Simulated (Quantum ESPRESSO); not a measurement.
# SnS: band edges, effective masses and transport, part 2 of 5

Aim: where do the bands of SnS have their extrema, how heavy are electrons and holes, and what Seebeck coefficient follows?

Quantum ESPRESSO 7.5; DFT PBEsol, scalar-relativistic, plane waves, PseudoDojo norm-conserving pseudopotentials.

So far, gap on the ground-state mesh (eV): step 2 (a first look on a coarse mesh) 0.923.

**3. Ground state**

The self-consistent density of the unstrained cell, on which its band runs build.

Contents of scf.in:

```
 &control
    calculation='scf',
    prefix='x',
    outdir='./tmp',
    pseudo_dir='./pseudo',
    tprnfor=.true.,
    tstress=.true.,
 /
 &system
    ibrav=0,
    nat=8,
    ntyp=2,
    ecutwfc=72.0,
    occupations='fixed',
    nbnd=42,
 /
 &electrons
    conv_thr=1.0d-12,
    mixing_beta=0.7,
    electron_maxstep=100,
 /
ATOMIC_SPECIES
 Sn    118.7100  Sn.upf
 S      32.0600  S.upf
CELL_PARAMETERS angstrom
    11.200000000    0.000000000    0.000000000
     0.000000000    3.987000000    0.000000000
     0.000000000    0.000000000    4.334000000
ATOMIC_POSITIONS crystal
 Sn     0.119400000   0.250000000   0.119800000
 Sn     0.380600000   0.750000000   0.619800000
 Sn     0.619400000   0.250000000   0.380200000
 Sn     0.880600000   0.750000000   0.880200000
 S      0.850800000   0.250000000   0.479300000
 S      0.649200000   0.750000000   0.979300000
 S      0.350800000   0.250000000   0.020700000
 S      0.149200000   0.750000000   0.520700000
K_POINTS automatic
 4 8 6 0 0 0
```

Run with:

```
$ OMP_NUM_THREADS=1 mpirun -n 4 pw.x -nk 4 -in scf.in > scf.out
```

What it wrote:

```text
[banner, memory and clock lines left out]
Program PWSCF v.7.5

     Message from routine setup:
     using ibrav=0 with symmetry is DISCOURAGED, use correct ibrav instead

     G-vector sticks info

     bravais-lattice index     =            0
     lattice parameter (alat)  =      21.1649  a.u.
     unit-cell volume          =    1306.0198 (a.u.)^3
     number of atoms/cell      =            8
     number of atomic types    =            2
     number of electrons       =        80.00
     number of Kohn-Sham states=           42
     kinetic-energy cutoff     =      72.0000  Ry
     charge density cutoff     =     288.0000  Ry
     scf convergence threshold =      1.0E-12
     mixing beta               =       0.7000
     number of iterations used =            8  plain     mixing
     Exchange-correlation= PBESOL
                           (   1   4  10   8   0   0   0)

     celldm(1)=  21.164933  celldm(2)=   0.000000  celldm(3)=   0.000000
     celldm(4)=   0.000000  celldm(5)=   0.000000  celldm(6)=   0.000000

     crystal axes: (cart. coord. in units of alat)
               a(1) = (   1.000000   0.000000   0.000000 )
               a(2) = (   0.000000   0.355982   0.000000 )
               a(3) = (   0.000000   0.000000   0.386964 )

     reciprocal axes: (cart. coord. in units 2 pi/alat)
               b(1) = (  1.000000  0.000000  0.000000 )
               b(2) = (  0.000000  2.809130  0.000000 )
               b(3) = (  0.000000  0.000000  2.584218 )

     PseudoPot. # 1 for Sn read from file:
     ./pseudo/Sn.upf
     Pseudo is Norm-conserving + core correction, Zval = 14.0
     Using radial grid of 1628 points,  6 beta functions with:
                l(1) =   0
                l(2) =   0
                l(3) =   1
                l(4) =   1
                l(5) =   2
                l(6) =   2

     PseudoPot. # 2 for S  read from file:
     ./pseudo/S.upf
     Pseudo is Norm-conserving + core correction, Zval =  6.0
     Using radial grid of 1146 points,  6 beta functions with:
                l(1) =   0
                l(2) =   0
                l(3) =   1
                l(4) =   1
                l(5) =   2
                l(6) =   2

     atomic species   valence    mass     pseudopotential
     Sn               14.00   118.71000     Sn( 1.00)
     S                 6.00    32.06000     S ( 1.00)

      8 Sym. Ops., with inversion, found ( 6 have fractional translation)

   Cartesian axes

     site n.     atom                  positions (alat units)
         1        Sn     tau(   1) = (   0.1194000   0.0889955   0.0463583  )
         2        Sn     tau(   2) = (   0.3806000   0.2669866   0.2398405  )
         3        Sn     tau(   3) = (   0.6194000   0.0889955   0.1471238  )
         4        Sn     tau(   4) = (   0.8806000   0.2669866   0.3406060  )
         5        S      tau(   5) = (   0.8508000   0.0889955   0.1854720  )
         6        S      tau(   6) = (   0.6492000   0.2669866   0.3789541  )
         7        S      tau(   7) = (   0.3508000   0.0889955   0.0080102  )
         8        S      tau(   8) = (   0.1492000   0.2669866   0.2014923  )

     number of k points=    60
                       cart. coord. in units 2pi/alat
        k(    1) = (   0.0000000   0.0000000   0.0000000), wk =   0.0104167
        k(    2) = (   0.0000000   0.0000000   0.4307030), wk =   0.0208333
        k(    3) = (   0.0000000   0.0000000   0.8614059), wk =   0.0208333
        k(    4) = (   0.0000000   0.0000000  -1.2921089), wk =   0.0104167
        k(    5) = (   0.0000000   0.3511412   0.0000000), wk =   0.0208333
        k(    6) = (   0.0000000   0.3511412   0.4307030), wk =   0.0416667
        k(    7) = (   0.0000000   0.3511412   0.8614059), wk =   0.0416667
        k(    8) = (   0.0000000   0.3511412  -1.2921089), wk =   0.0208333
        k(    9) = (   0.0000000   0.7022824   0.0000000), wk =   0.0208333
        k(   10) = (   0.0000000   0.7022824   0.4307030), wk =   0.0416667
        k(   11) = (   0.0000000   0.7022824   0.8614059), wk =   0.0416667
        k(   12) = (   0.0000000   0.7022824  -1.2921089), wk =   0.0208333
        k(   13) = (   0.0000000   1.0534236   0.0000000), wk =   0.0208333
        k(   14) = (   0.0000000   1.0534236   0.4307030), wk =   0.0416667
        k(   15) = (   0.0000000   1.0534236   0.8614059), wk =   0.0416667
        k(   16) = (   0.0000000   1.0534236  -1.2921089), wk =   0.0208333
[...]
k(   53) = (  -0.5000000   1.0534236   0.0000000), wk =   0.0208333
        k(   54) = (  -0.5000000   1.0534236   0.4307030), wk =   0.0416667
        k(   55) = (  -0.5000000   1.0534236   0.8614059), wk =   0.0416667
        k(   56) = (  -0.5000000   1.0534236  -1.2921089), wk =   0.0208333
        k(   57) = (  -0.5000000  -1.4045648   0.0000000), wk =   0.0104167
        k(   58) = (  -0.5000000  -1.4045648   0.4307030), wk =   0.0208333
        k(   59) = (  -0.5000000  -1.4045648   0.8614059), wk =   0.0208333
        k(   60) = (  -0.5000000  -1.4045648  -1.2921089), wk =   0.0104167

     Dense  grid:   107779 G-vectors     FFT dimensions: ( 120,  48,  48)

     Initial potential from superposition of free atoms

     starting charge      79.9943, renormalised to      80.0000
     Starting wfcs are   52 randomized atomic wfcs

     per-process dynamical memory:   220.6 Mb

     Self-consistent Calculation

     iteration #  1     ecut=    72.00 Ry     beta= 0.70
     Davidson diagonalization with overlap
     ethr =  1.00E-02,  avg # of iterations =  2.3

     Threshold (ethr) on eigenvalues was too large:
     Diagonalizing with lowered threshold

     Davidson diagonalization with overlap
     ethr =  4.26E-04,  avg # of iterations =  3.2

     total energy              =    -717.32437686 Ry
     estimated scf accuracy    <       0.31803360 Ry

     iteration #  2     ecut=    72.00 Ry     beta= 0.70
     Davidson diagonalization with overlap
     ethr =  3.98E-04,  avg # of iterations =  3.4

     total energy              =    -717.41194699 Ry
     estimated scf accuracy    <       0.23882163 Ry

     iteration #  3     ecut=    72.00 Ry     beta= 0.70
     Davidson diagonalization with overlap
     ethr =  2.99E-04,  avg # of iterations =  2.1

     total energy              =    -717.45630742 Ry
     estimated scf accuracy    <       0.00437623 Ry

     iteration #  4     ecut=    72.00 Ry     beta= 0.70
     Davidson diagonalization with overlap
     ethr =  5.47E-06,  avg # of iterations =  6.8

     total energy              =    -717.45854490 Ry
     estimated scf accuracy    <       0.00206867 Ry

[...]
0.1662   1.1184   1.5010   2.2495   3.7160   5.1340   5.3984   5.7259
     6.1125   6.1344   6.2688   6.4528   6.9010   7.7581   7.8055   8.2152
     9.4298  10.0621

          k = 0.0000 0.0000-1.2921 ( 13542 PWs)   bands (ev):

   -12.8712 -12.8712 -12.8560 -12.8560 -12.8536 -12.8536 -12.8433 -12.8433
[...]
9.7652   9.7652

          k = 0.0000 0.3511 0.0000 ( 13427 PWs)   bands (ev):

[...]
9.3281  10.7729

          k = 0.0000 0.3511 0.4307 ( 13458 PWs)   bands (ev):

[...]
9.5056  10.3430

          k = 0.0000 0.3511 0.8614 ( 13486 PWs)   bands (ev):

[...]
9.9178  10.0009

          k = 0.0000 0.3511-1.2921 ( 13494 PWs)   bands (ev):

[...]
9.7223   9.7223

          k = 0.0000 0.7023 0.0000 ( 13478 PWs)   bands (ev):

[...]
9.4326   9.6782

          k = 0.0000 0.7023 0.4307 ( 13469 PWs)   bands (ev):

[...]
9.7022  10.0830

          k = 0.0000 0.7023 0.8614 ( 13486 PWs)   bands (ev):

[...]
9.3844  10.4899

          k = 0.0000 0.7023-1.2921 ( 13480 PWs)   bands (ev):

[...]
9.9059   9.9059

          k = 0.0000 1.0534 0.0000 ( 13472 PWs)   bands (ev):

[...]
9.2160   9.9699

          k = 0.0000 1.0534 0.4307 ( 13511 PWs)   bands (ev):

[...]
9.4517   9.7769

          k = 0.0000 1.0534 0.8614 ( 13493 PWs)   bands (ev):

[...]
9.5237  11.0466

          k = 0.0000 1.0534-1.2921 ( 13480 PWs)   bands (ev):

[...]
10.4612  10.4612

          k = 0.0000-1.4046 0.0000 ( 13452 PWs)   bands (ev):

[...]
k = 0.0000-1.4046 0.4307 ( 13490 PWs)   bands (ev):

[...]
k = 0.0000-1.4046 0.8614 ( 13502 PWs)   bands (ev):

[...]
k = 0.0000-1.4046-1.2921 ( 13480 PWs)   bands (ev):

[...]
k = 0.2500 0.0000 0.0000 ( 13447 PWs)   bands (ev):

[...]
k = 0.2500 0.0000 0.4307 ( 13455 PWs)   bands (ev):

[...]
k = 0.2500 0.0000 0.8614 ( 13493 PWs)   bands (ev):

[...]
k = 0.2500 0.0000-1.2921 ( 13496 PWs)   bands (ev):

[...]
k = 0.2500 0.3511 0.0000 ( 13453 PWs)   bands (ev):

[...]
k = 0.2500 0.3511 0.4307 ( 13455 PWs)   bands (ev):

[...]
k = 0.2500 0.3511 0.8614 ( 13483 PWs)   bands (ev):

[...]
k = 0.2500 0.3511-1.2921 ( 13496 PWs)   bands (ev):

[...]
k = 0.2500 0.7023 0.0000 ( 13461 PWs)   bands (ev):

[...]
k = 0.2500 0.7023 0.4307 ( 13464 PWs)   bands (ev):

[...]
k = 0.2500 0.7023 0.8614 ( 13467 PWs)   bands (ev):

[...]
k = 0.2500 0.7023-1.2921 ( 13480 PWs)   bands (ev):

[...]
k = 0.2500 1.0534 0.0000 ( 13465 PWs)   bands (ev):

[...]
k = 0.2500 1.0534 0.4307 ( 13488 PWs)   bands (ev):

[...]
k = 0.2500 1.0534 0.8614 ( 13467 PWs)   bands (ev):

[...]
k = 0.2500 1.0534-1.2921 ( 13472 PWs)   bands (ev):

[...]
k = 0.2500-1.4046 0.0000 ( 13464 PWs)   bands (ev):

[...]
k = 0.2500-1.4046 0.4307 ( 13478 PWs)   bands (ev):

[...]
k = 0.2500-1.4046 0.8614 ( 13496 PWs)   bands (ev):

[...]
k = 0.2500-1.4046-1.2921 ( 13484 PWs)   bands (ev):

[...]
k =-0.5000 0.0000 0.0000 ( 13394 PWs)   bands (ev):

[...]
k =-0.5000 0.0000 0.4307 ( 13446 PWs)   bands (ev):

[...]
k =-0.5000 0.0000 0.8614 ( 13504 PWs)   bands (ev):

[...]
k =-0.5000 0.0000-1.2921 ( 13500 PWs)   bands (ev):

[...]
k =-0.5000 0.3511 0.0000 ( 13416 PWs)   bands (ev):

[...]
k =-0.5000 0.3511 0.4307 ( 13454 PWs)   bands (ev):

[...]
k =-0.5000 0.3511 0.8614 ( 13478 PWs)   bands (ev):

[...]
k =-0.5000 0.3511-1.2921 ( 13508 PWs)   bands (ev):

[...]
k =-0.5000 0.7023 0.0000 ( 13456 PWs)   bands (ev):

[...]
k =-0.5000 0.7023 0.4307 ( 13460 PWs)   bands (ev):

[...]
k =-0.5000 0.7023 0.8614 ( 13484 PWs)   bands (ev):

[...]
k =-0.5000 0.7023-1.2921 ( 13484 PWs)   bands (ev):

[...]
k =-0.5000 1.0534 0.0000 ( 13486 PWs)   bands (ev):

[...]
9.5218   9.5218

          k =-0.5000 1.0534 0.4307 ( 13478 PWs)   bands (ev):

[...]
10.0979  10.0979

          k =-0.5000 1.0534 0.8614 ( 13476 PWs)   bands (ev):

[...]
10.7373  10.7373

          k =-0.5000 1.0534-1.2921 ( 13512 PWs)   bands (ev):

[...]
10.7388  10.7388

          k =-0.5000-1.4046 0.0000 ( 13476 PWs)   bands (ev):

[...]
9.9161   9.9161

          k =-0.5000-1.4046 0.4307 ( 13500 PWs)   bands (ev):

[...]
10.2182  10.2182

          k =-0.5000-1.4046 0.8614 ( 13504 PWs)   bands (ev):

[...]
-12.7788 -12.7788 -12.7788 -12.7788  -4.0243  -4.0243  -4.0243  -4.0243
     1.2935   1.2935   1.2935   1.2935   3.8556   3.8556   3.8556   3.8556
     4.9722   4.9722   4.9722   4.9722   6.6681   6.6681   6.6681   6.6681
    10.9664  10.9664

          k =-0.5000-1.4046-1.2921 ( 13488 PWs)   bands (ev):

   -12.8796 -12.8796 -12.8796 -12.8796 -12.8428 -12.8428 -12.8428 -12.8428
   -12.8271 -12.8271 -12.8271 -12.8271 -12.8038 -12.8038 -12.8038 -12.8038
   -12.7786 -12.7786 -12.7786 -12.7786  -3.9520  -3.9520  -3.9520  -3.9520
     1.4821   1.4821   1.4821   1.4821   3.6218   3.6218   3.6218   3.6218
     4.4098   4.4098   4.4098   4.4098   6.6794   6.6794   6.6794   6.6794
    10.9045  10.9045

     highest occupied, lowest unoccupied level (ev):     8.2659    9.1896

!    total energy              =    -717.45886210 Ry
     estimated scf accuracy    <          1.9E-13 Ry

     The total energy is the sum of the following terms:
     one-electron contribution =    -226.04643693 Ry
     hartree contribution      =     160.61114324 Ry
     xc contribution           =    -199.60482016 Ry
     ewald contribution        =    -452.41874825 Ry

     convergence has been achieved in  14 iterations

     Forces acting on atoms (cartesian axes, Ry/au):

     atom    1 type  1   force =    -0.00276017    0.00000000   -0.00170862
     atom    2 type  1   force =     0.00276017    0.00000000   -0.00170862
     atom    3 type  1   force =    -0.00276017    0.00000000    0.00170862
     atom    4 type  1   force =     0.00276017    0.00000000    0.00170862
     atom    5 type  2   force =     0.00340706    0.00000000   -0.00199733
     atom    6 type  2   force =    -0.00340706   -0.00000000   -0.00199733
     atom    7 type  2   force =     0.00340706   -0.00000000    0.00199733
     atom    8 type  2   force =    -0.00340706   -0.00000000    0.00199733

     Total force =     0.010225     Total SCF correction =     0.000001

     Computing stress (Cartesian axis) and pressure

          total   stress  (Ry/bohr**3)                   (kbar)     P=       -6.62
  -0.00003309   0.00000000   0.00000000           -4.87        0.00        0.00
   0.00000000  -0.00004555   0.00000000            0.00       -6.70        0.00
   0.00000000   0.00000000  -0.00005635            0.00        0.00       -8.29

     XML data file, charge density, pseudopotentials, collected wavefunctions
```

Wall time 3.6 min (4 MPI ranks of Arm Neoverse V2, shared host); peak memory 0.32 GiB; 15 min of CPU time.

Numbers from this step:

```yaml
free_energy: -9761.5251 eV
energy_per_atom: -1220.1906 eV
pressure: -0.662 GPa
gap_on_the_ground_state_mesh: 0.9237 eV
```

Force by atom:

```csv
atom,x (eV/Å),y (eV/Å),z (eV/Å),size
Sn1,-0.071,0.000,-0.044,0.083
Sn2,0.071,0.000,-0.044,0.083
Sn3,-0.071,0.000,0.044,0.083
Sn4,0.071,0.000,0.044,0.083
S5,0.088,0.000,-0.051,0.102
S6,-0.088,0.000,-0.051,0.102
S7,0.088,0.000,0.051,0.102
S8,-0.088,0.000,0.051,0.102
```

At this level the gap is 0.92 eV on the k-mesh of the self-consistent run, which can miss the band edges.

(Continued in part 3 of 5.)

[Launcher and loader lines and one remark on files are left out of these logs.]

[Logs are printed without paths, hosts, clocks, repeated set-up lines and the standing remarks that a program may print on its own settings, such as how far it seeks lower states.]

[Hosts, paths, dates, database ids (printed as entryN), source tags and the programs' standing remarks are cut or masked in the printed files.]
